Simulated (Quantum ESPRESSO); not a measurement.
## BaTe: deformation potentials from strained cells

Aim: how do the band edges of BaTe move and split under small strains? The cell was relaxed beforehand at this level; its volume lies 9.4 % under that of the starting entry.

Program: Quantum ESPRESSO 7.5. Level of theory: DFT LDA, scalar-relativistic, plane waves, GBRV ultrasoft pseudopotentials. Results are calculated unless marked as measured.

## (1) The starting structure

The structure is cubic, space group Pm-3m (No. 221). Conventional cell: a = 4.124 Å, b = 4.124 Å, c = 4.124 Å, α = 90.00°, β = 90.00°, γ = 90.00°. Nearest to Ba lie 8 Te at 3.57 Å. Nearest to Te lie 8 Ba at 3.57 Å. Farther neighbours and most contacts between anions are not listed.

## (2) Ground state

The self-consistent density of the unstrained cell, on which its band runs build.

File scf.in:

```
 &control
    calculation='scf',
    prefix='x',
    outdir='./tmp',
    pseudo_dir='./pseudo',
    tprnfor=.true.,
    tstress=.true.,
 /
 &system
    ibrav=0,
    nat=2,
    ntyp=2,
    ecutwfc=40.0,
    ecutrho=240.0,
    occupations='fixed',
    nbnd=10,
 /
 &electrons
    conv_thr=1.0d-12,
    mixing_beta=0.7,
    electron_maxstep=100,
 /
ATOMIC_SPECIES
 Ba    137.3270  Ba.upf
 Te    127.6000  Te.upf
CELL_PARAMETERS angstrom
     4.123972873    0.000000000    0.000000000
     0.000000000    4.123972873    0.000000000
     0.000000000    0.000000000    4.123972873
ATOMIC_POSITIONS crystal
 Ba     0.000000000   0.000000000   0.000000000
 Te     0.500000000   0.500000000   0.500000000
K_POINTS automatic
 6 6 6 0 0 0
```

Command:

```sh
> OMP_NUM_THREADS=1 mpirun -n 4 pw.x -nk 4 -in scf.in > scf.out
```

The log of the run:

```text
Program PWSCF v.7.5

     This program is part of the open-source Quantum ESPRESSO suite
     for quantum simulation of materials; please cite
         "P. Giannozzi et al., J. Phys.:Condens. Matter 21 395502 (2009);
         "P. Giannozzi et al., J. Phys.:Condens. Matter 29 465901 (2017);
         "P. Giannozzi et al., J. Chem. Phys. 152 154105 (2020);
     in publications or presentations arising from this work. More details at

     Message from routine setup:
[...]
Computing stress (Cartesian axis) and pressure

     negative rho (up, down):  8.896E-02 0.000E+00
          total   stress  (Ry/bohr**3)                   (kbar)     P=       -0.19
  -0.00000129   0.00000000   0.00000000           -0.19        0.00        0.00
   0.00000000  -0.00000129   0.00000000            0.00       -0.19        0.00
   0.00000000   0.00000000  -0.00000129            0.00        0.00       -0.19

     Writing all to output data dir ./tmp/x.save/ :
     XML data file, charge density, pseudopotentials, collected wavefunctions

   JOB DONE.
[key lines of the parts left out:]
!    total energy              =     -97.13754553 Ry
convergence has been achieved in  15 iterations
```

The job ended after 5 s (4 MPI ranks of Arm Neoverse V2, shared host; peak memory 0.11 GiB; 20 s of CPU time).

This step gave:

| Property | Result |
| --- | --- |
| free energy | -1321.6236 eV |
| energy per atom | -660.8118 eV |
| volume per atom | 35.07 Å³ |
| pressure | -0.019 GPa |
| gap on the ground-state mesh | 0.4905 eV |

At this level the gap is 0.49 eV on the k-mesh of the self-consistent run, which can miss the band edges.

## (3) Curvature at the band edges

The curvature is taken from levels at small steps around each extremum, in 13 directions and at two step lengths.

File bands.in:

```
 &control
  verbosity = 'high'
    calculation='bands',
    prefix='x',
    outdir='./tmp',
    pseudo_dir='./pseudo',
 /
 &system
  nbnd = 16
    ibrav=0,
    nat=2,
    ntyp=2,
    ecutwfc=40.0,
    ecutrho=240.0,
    occupations='fixed',
 /
 &electrons
  diago_full_acc = .true.
  diago_thr_init = 1.0d-9
    conv_thr=1.0d-12,
    mixing_beta=0.7,
    electron_maxstep=100,
 /
ATOMIC_SPECIES
 Ba    137.3270  Ba.upf
 Te    127.6000  Te.upf
CELL_PARAMETERS angstrom
     4.123972873    0.000000000    0.000000000
     0.000000000    4.123972873    0.000000000
     0.000000000    0.000000000    4.123972873
ATOMIC_POSITIONS crystal
 Ba     0.000000000   0.000000000   0.000000000
 Te     0.500000000   0.500000000   0.500000000
K_POINTS crystal
 212
   0.000000000  0.000000000  0.000000000 1
   0.005250805  0.000000000  0.000000000 1
   0.000000000  0.005250805  0.000000000 1
   0.000000000  0.000000000  0.005250805 1
   0.003712880  0.003712880  0.000000000 1
   0.003712880 -0.003712880  0.000000000 1
   0.003712880  0.000000000  0.003712880 1
   0.003712880  0.000000000 -0.003712880 1
      [... 204 more points cut here ...]
```

Command:

```sh
> OMP_NUM_THREADS=1 mpirun -n 4 pw.x -nk 4 -in bands.in > bands.out
```

The log of the run:

```text
[banner, memory and clock lines left out]
Program PWSCF v.7.5

     Atomic positions and unit cell read from directory:
     ./tmp/x.save/

     Message from routine setup:
     using ibrav=0 with symmetry is DISCOURAGED, use correct ibrav instead

     G-vector sticks info

     bravais-lattice index     =            0
     lattice parameter (alat)  =       7.7932  a.u.
     unit-cell volume          =     473.3082 (a.u.)^3
     number of atoms/cell      =            2
     number of atomic types    =            2
     number of electrons       =        16.00
[...]
k = 0.0053 0.0000 0.0000 (  2007 PWs)   bands (ev):

   -19.7948  -4.7584  -4.7581  -4.7581  -2.6436   7.7435   7.7462   7.7462
[...]
k = 0.0000 0.0053 0.0000 (  2007 PWs)   bands (ev):

[...]
k = 0.0000 0.0000 0.0053 (  2007 PWs)   bands (ev):

[...]
[... levels at further points cut ...]
          k = 0.0114-0.0114-0.0114 (  2007 PWs)   bands (ev):

   -19.7946  -4.7608  -4.7587  -4.7587  -2.6392   7.7279   7.7330   7.7330
     8.5903   8.5903  10.8669  12.9009  12.9009  12.9163  15.1061  15.1061

     XML data file, pseudopotentials, collected wavefunctions
```

The job ended after 18 s (4 MPI ranks; peak memory 0.09 GiB).

This step gave:

```
gap                             : 0.4905 eV
least direct gap at the extrema : 0.8074 eV
```

Principal masses from central differences at 0.008 and 0.03 1/Å; none where several bands meet, where no mass tensor could be fitted or where the gap at the point is too small for a parabola; 0.04 and 0.08 1/Å away from Γ, extrapolated to zero step, since the plane-wave count jumps with k. Band extrema:

```
      band  point  k1   k2   k3  valleys in the zone  degeneracy  E - E_VBM (eV)  direct gap there (eV)  m1 (m_e)  m2 (m_e)  m3 (m_e)  DOS mass of one valley (m_e)  conductivity mass (m_e)  non-parabolicity (1/eV)
conduction      Γ   0    0    0                    1           2          0.4905                 0.8271         -         -         -                             -                        -                        -
conduction      M   0  0.5  0.5                    3           1          0.8074                 0.8074     0.338     0.338     0.348                         0.341                    0.341                        -
   valence      M   0  0.5  0.5                    3           1               0                 0.8074     0.116     0.586     0.586                         0.342                     0.25                     0.57
   valence      Γ   0    0    0                    1           3         -0.3366                 0.8271         -         -         -                             -                        -                        -
```

The refined gap is 0.490 eV, within a few meV of the value on the ground-state mesh. Spin–orbit coupling is left out, and with these heavy atoms it can move the edges and change the masses.

## (4) Ground state of the strained cell: uniform, +1 %

Uniform scaling of the cell gives the volume potentials and the stiffness against it.

The cell differs from the one that the last finished run ended in (a 4.124 → 4.165 Å, b 4.124 → 4.165 Å, c 4.124 → 4.165 Å).

scf.in: that of step 2 with these lines changed.

```diff
@@ -18,3 +18,3 @@
  &electrons
-    conv_thr=1.0d-12,
+    conv_thr=1.0d-10,
     mixing_beta=0.7,
@@ -26,5 +26,5 @@
 CELL_PARAMETERS angstrom
-     4.123972873    0.000000000    0.000000000
-     0.000000000    4.123972873    0.000000000
-     0.000000000    0.000000000    4.123972873
+     4.165212602    0.000000000    0.000000000
+     0.000000000    4.165212602    0.000000000
+     0.000000000    0.000000000    4.165212602
 ATOMIC_POSITIONS crystal
```

Command:

```sh
> OMP_NUM_THREADS=1 mpirun -n 4 pw.x -nk 4 -in scf.in > scf.out
```

The log of the run:

```text
[banner, memory and clock lines left out]
Program PWSCF v.7.5

     Message from routine setup:
     using ibrav=0 with symmetry is DISCOURAGED, use correct ibrav instead

     G-vector sticks info

     bravais-lattice index     =            0
     lattice parameter (alat)  =       7.8711  a.u.
     unit-cell volume          =     487.6499 (a.u.)^3
     number of atoms/cell      =            2
     number of atomic types    =            2
     number of electrons       =        16.00
[...]
Total force =     0.000000     Total SCF correction =     0.000000

     Computing stress (Cartesian axis) and pressure

     negative rho (up, down):  8.911E-02 0.000E+00
          total   stress  (Ry/bohr**3)                   (kbar)     P=      -11.42
  -0.00007762   0.00000000   0.00000000          -11.42        0.00        0.00
   0.00000000  -0.00007762   0.00000000            0.00      -11.42        0.00
   0.00000000   0.00000000  -0.00007762            0.00        0.00      -11.42

     XML data file, charge density, pseudopotentials, collected wavefunctions
[key lines of the parts left out:]
!    total energy              =     -97.13702821 Ry
convergence has been achieved in  12 iterations
```

Wall time 4.4 s (4 MPI ranks); peak memory 0.22 GiB; 17 s of CPU time.

The run ends at a pressure of -1.14 GPa.

## (5) Strained cell: uniform, +1 %

The levels at the band extrema in this cell.

File bands.in:

```
 &control
  verbosity = 'high'
    calculation='bands',
    prefix='x',
    outdir='./tmp',
    pseudo_dir='./pseudo',
 /
 &system
  nbnd = 15
    ibrav=0,
    nat=2,
    ntyp=2,
    ecutwfc=40.0,
    ecutrho=240.0,
    occupations='fixed',
 /
 &electrons
  diago_full_acc = .true.
  diago_thr_init = 1.0d-9
    conv_thr=1.0d-10,
    mixing_beta=0.7,
    electron_maxstep=100,
 /
ATOMIC_SPECIES
 Ba    137.3270  Ba.upf
 Te    127.6000  Te.upf
CELL_PARAMETERS angstrom
     4.165212602    0.000000000    0.000000000
     0.000000000    4.165212602    0.000000000
     0.000000000    0.000000000    4.165212602
ATOMIC_POSITIONS crystal
 Ba     0.000000000   0.000000000   0.000000000
 Te     0.500000000   0.500000000   0.500000000
K_POINTS crystal
 7
   0.000000000  0.000000000  0.000000000 1
   0.000000000  0.500000000  0.500000000 1
   0.500000000  0.000000000  0.500000000 1
   0.500000000  0.500000000  0.000000000 1
   0.000000000  0.500000000  0.500000000 1
   0.500000000  0.000000000  0.500000000 1
   0.500000000  0.500000000  0.000000000 1
```

Command:

```sh
> OMP_NUM_THREADS=1 mpirun -n 4 pw.x -nk 4 -in bands.in > bands.out
```

The log of the run:

```text
[banner, memory and clock lines left out]
Program PWSCF v.7.5

     Atomic positions and unit cell read from directory:
     ./tmp/x.save/

     Message from routine setup:
     using ibrav=0 with symmetry is DISCOURAGED, use correct ibrav instead

     G-vector sticks info

     bravais-lattice index     =            0
     lattice parameter (alat)  =       7.8711  a.u.
     unit-cell volume          =     487.6499 (a.u.)^3
     number of atoms/cell      =            2
     number of atomic types    =            2
     number of electrons       =        16.00
[...]
-20.1208  -5.6140  -5.6140  -5.0414  -2.2839   5.6460   5.6460   7.7300
     8.5648  10.3099  10.6505  10.6505  14.2258  14.2258  14.3427

          k = 0.5000 0.5000 0.0000 (  2096 PWs)   bands (ev):

   -20.1208  -5.6140  -5.6140  -5.0414  -2.2839   5.6460   5.6460   7.7300
     8.5648  10.3099  10.6505  10.6505  14.2258  14.2258  14.3427

     [... levels at further points cut ...]
          k = 0.5000 0.5000 0.0000 (  2096 PWs)   bands (ev):

   -20.1208  -5.6140  -5.6140  -5.0414  -2.2839   5.6460   5.6460   7.7300
     8.5648  10.3099  10.6505  10.6505  14.2258  14.2258  14.3427

     XML data file, pseudopotentials, collected wavefunctions
```

Elapsed: 1.4 s, on 4 MPI ranks; peak memory 0.22 GiB.

From the highest filled level of the list; bands 1 to 8 are filled. Levels at the listed points:

```
 k1   k2   k3  band 6 (eV)  band 7 (eV)  band 8 (eV)  band 9 (eV)  band 10 (eV)  band 11 (eV)
  0    0    0      -0.3426      -0.3426      -0.3426       0.5679        0.5679         2.573
  0  0.5  0.5       -2.084       -2.084            0       0.8348          2.58         2.921
0.5    0  0.5       -2.084       -2.084            0       0.8348          2.58         2.921
0.5  0.5    0       -2.084       -2.084            0       0.8348          2.58         2.921
  0  0.5  0.5       -2.084       -2.084            0       0.8348          2.58         2.921
0.5    0  0.5       -2.084       -2.084            0       0.8348          2.58         2.921
0.5  0.5    0       -2.084       -2.084            0       0.8348          2.58         2.921
```

## (6) Ground state of the strained cell: uniform, -1 %

The opposite sign, so that central differences cancel the even orders.

The cell differs from the one that the last finished run ended in (a 4.165 → 4.083 Å, b 4.165 → 4.083 Å, c 4.165 → 4.083 Å).

scf.in: that of step 4 with these lines changed.

```diff
@@ -26,5 +26,5 @@
 CELL_PARAMETERS angstrom
-     4.165212602    0.000000000    0.000000000
-     0.000000000    4.165212602    0.000000000
-     0.000000000    0.000000000    4.165212602
+     4.082733144    0.000000000    0.000000000
+     0.000000000    4.082733144    0.000000000
+     0.000000000    0.000000000    4.082733144
 ATOMIC_POSITIONS crystal
```

Command:

```sh
> OMP_NUM_THREADS=1 mpirun -n 4 pw.x -nk 4 -in scf.in > scf.out
```

The log of the run:

```text
[banner, memory and clock lines left out]
Program PWSCF v.7.5

     Message from routine setup:
     using ibrav=0 with symmetry is DISCOURAGED, use correct ibrav instead

     G-vector sticks info

     bravais-lattice index     =            0
     lattice parameter (alat)  =       7.7152  a.u.
     unit-cell volume          =     459.2504 (a.u.)^3
     number of atoms/cell      =            2
     number of atomic types    =            2
     number of electrons       =        16.00
[...]
Total force =     0.000000     Total SCF correction =     0.000000

     Computing stress (Cartesian axis) and pressure

     negative rho (up, down):  8.888E-02 0.000E+00
          total   stress  (Ry/bohr**3)                   (kbar)     P=       12.76
   0.00008673   0.00000000   0.00000000           12.76        0.00        0.00
   0.00000000   0.00008673   0.00000000            0.00       12.76        0.00
   0.00000000   0.00000000   0.00008673            0.00        0.00       12.76

     XML data file, charge density, pseudopotentials, collected wavefunctions
[key lines of the parts left out:]
!    total energy              =     -97.13692061 Ry
convergence has been achieved in  11 iterations
```

Wall time 4 s (4 MPI ranks); peak memory 0.22 GiB.

The run ends at a pressure of 1.28 GPa.

## (7) Strained cell: uniform, -1 %

bands.in: that of step 5 with these lines changed.

```diff
@@ -27,5 +27,5 @@
 CELL_PARAMETERS angstrom
-     4.165212602    0.000000000    0.000000000
-     0.000000000    4.165212602    0.000000000
-     0.000000000    0.000000000    4.165212602
+     4.082733144    0.000000000    0.000000000
+     0.000000000    4.082733144    0.000000000
+     0.000000000    0.000000000    4.082733144
 ATOMIC_POSITIONS crystal
```

Command:

```sh
> OMP_NUM_THREADS=1 mpirun -n 4 pw.x -nk 4 -in bands.in > bands.out
```

The log of the run:

```text
[banner, memory and clock lines left out]
Program PWSCF v.7.5

     Atomic positions and unit cell read from directory:
     ./tmp/x.save/

     Message from routine setup:
     using ibrav=0 with symmetry is DISCOURAGED, use correct ibrav instead

     G-vector sticks info

     bravais-lattice index     =            0
     lattice parameter (alat)  =       7.7152  a.u.
     unit-cell volume          =     459.2504 (a.u.)^3
     number of atoms/cell      =            2
     number of atomic types    =            2
     number of electrons       =        16.00
[...]
-19.2956  -4.8988  -4.8988  -4.1989  -1.7087   6.2931   6.2931   8.4506
     9.2284  11.1210  11.3634  11.3634  15.0369  15.0369  15.3866

          k = 0.5000 0.5000 0.0000 (  1956 PWs)   bands (ev):

   -19.2956  -4.8988  -4.8988  -4.1989  -1.7087   6.2931   6.2931   8.4506
     9.2284  11.1210  11.3634  11.3634  15.0369  15.0369  15.3866

     [... levels at further points cut ...]
          k = 0.5000 0.5000 0.0000 (  1956 PWs)   bands (ev):

   -19.2956  -4.8988  -4.8988  -4.1989  -1.7087   6.2931   6.2931   8.4506
     9.2284  11.1210  11.3634  11.3634  15.0369  15.0369  15.3866

     XML data file, pseudopotentials, collected wavefunctions
```

Wall time 1.4 s (4 MPI ranks); peak memory 0.22 GiB; 5.3 s of CPU time.

From the highest filled level of the list; bands 1 to 8 are filled. Levels at the listed points:

```
 k1   k2   k3  band 6 (eV)  band 7 (eV)  band 8 (eV)  band 9 (eV)  band 10 (eV)  band 11 (eV)
  0    0    0      -0.3285      -0.3285      -0.3285       0.4076        0.4076         2.967
  0  0.5  0.5       -2.158       -2.158            0       0.7778          2.67         2.913
0.5    0  0.5       -2.158       -2.158            0       0.7778          2.67         2.913
0.5  0.5    0       -2.158       -2.158            0       0.7778          2.67         2.913
  0  0.5  0.5       -2.158       -2.158            0       0.7778          2.67         2.913
0.5    0  0.5       -2.158       -2.158            0       0.7778          2.67         2.913
0.5  0.5    0       -2.158       -2.158            0       0.7778          2.67         2.913
```

## (8) Ground state of the strained cell: along z, +1 %

A stretch along z lowers the symmetry: it can split degenerate edges and shift valleys on the z axis against those on x and y.

The cell differs from the one that the last finished run ended in (a 4.083 → 4.124 Å, b 4.083 → 4.124 Å, c 4.083 → 4.165 Å).

scf.in: that of step 6 with these lines changed.

```diff
@@ -26,5 +26,5 @@
 CELL_PARAMETERS angstrom
-     4.082733144    0.000000000    0.000000000
-     0.000000000    4.082733144    0.000000000
-     0.000000000    0.000000000    4.082733144
+     4.123972873    0.000000000    0.000000000
+     0.000000000    4.123972873    0.000000000
+     0.000000000    0.000000000    4.165212602
 ATOMIC_POSITIONS crystal
```

Command:

```sh
> OMP_NUM_THREADS=1 mpirun -n 4 pw.x -nk 4 -in scf.in > scf.out
```

The log of the run:

```text
[banner, memory and clock lines left out]
Program PWSCF v.7.5

     Message from routine setup:
     using ibrav=0 with symmetry is DISCOURAGED, use correct ibrav instead

     G-vector sticks info

     bravais-lattice index     =            0
     lattice parameter (alat)  =       7.7932  a.u.
     unit-cell volume          =     478.0413 (a.u.)^3
     number of atoms/cell      =            2
     number of atomic types    =            2
     number of electrons       =        16.00
[...]
Total force =     0.000000     Total SCF correction =     0.000000

     Computing stress (Cartesian axis) and pressure

     negative rho (up, down):  8.901E-02 0.000E+00
          total   stress  (Ry/bohr**3)                   (kbar)     P=       -4.10
  -0.00001043   0.00000000   0.00000000           -1.53        0.00        0.00
   0.00000000  -0.00001043   0.00000000            0.00       -1.53        0.00
   0.00000000   0.00000000  -0.00006283            0.00        0.00       -9.24

     XML data file, charge density, pseudopotentials, collected wavefunctions
[key lines of the parts left out:]
!    total energy              =     -97.13741642 Ry
convergence has been achieved in  12 iterations
```

Wall time 5.7 s (4 MPI ranks); peak memory 0.22 GiB; 22 s of CPU time.

The run ends at a pressure of -0.41 GPa.

(Continued in part 2 of 3.)

[Launcher and loader lines and one remark on files are left out of these logs.]

[Logs are printed without paths, hosts, clocks, repeated set-up lines and the standing remarks that a program may print on its own settings, such as how far it seeks lower states.]

[Hosts, paths, dates, database ids (printed as entryN), source tags and the programs' standing remarks are cut or masked in the printed files.]
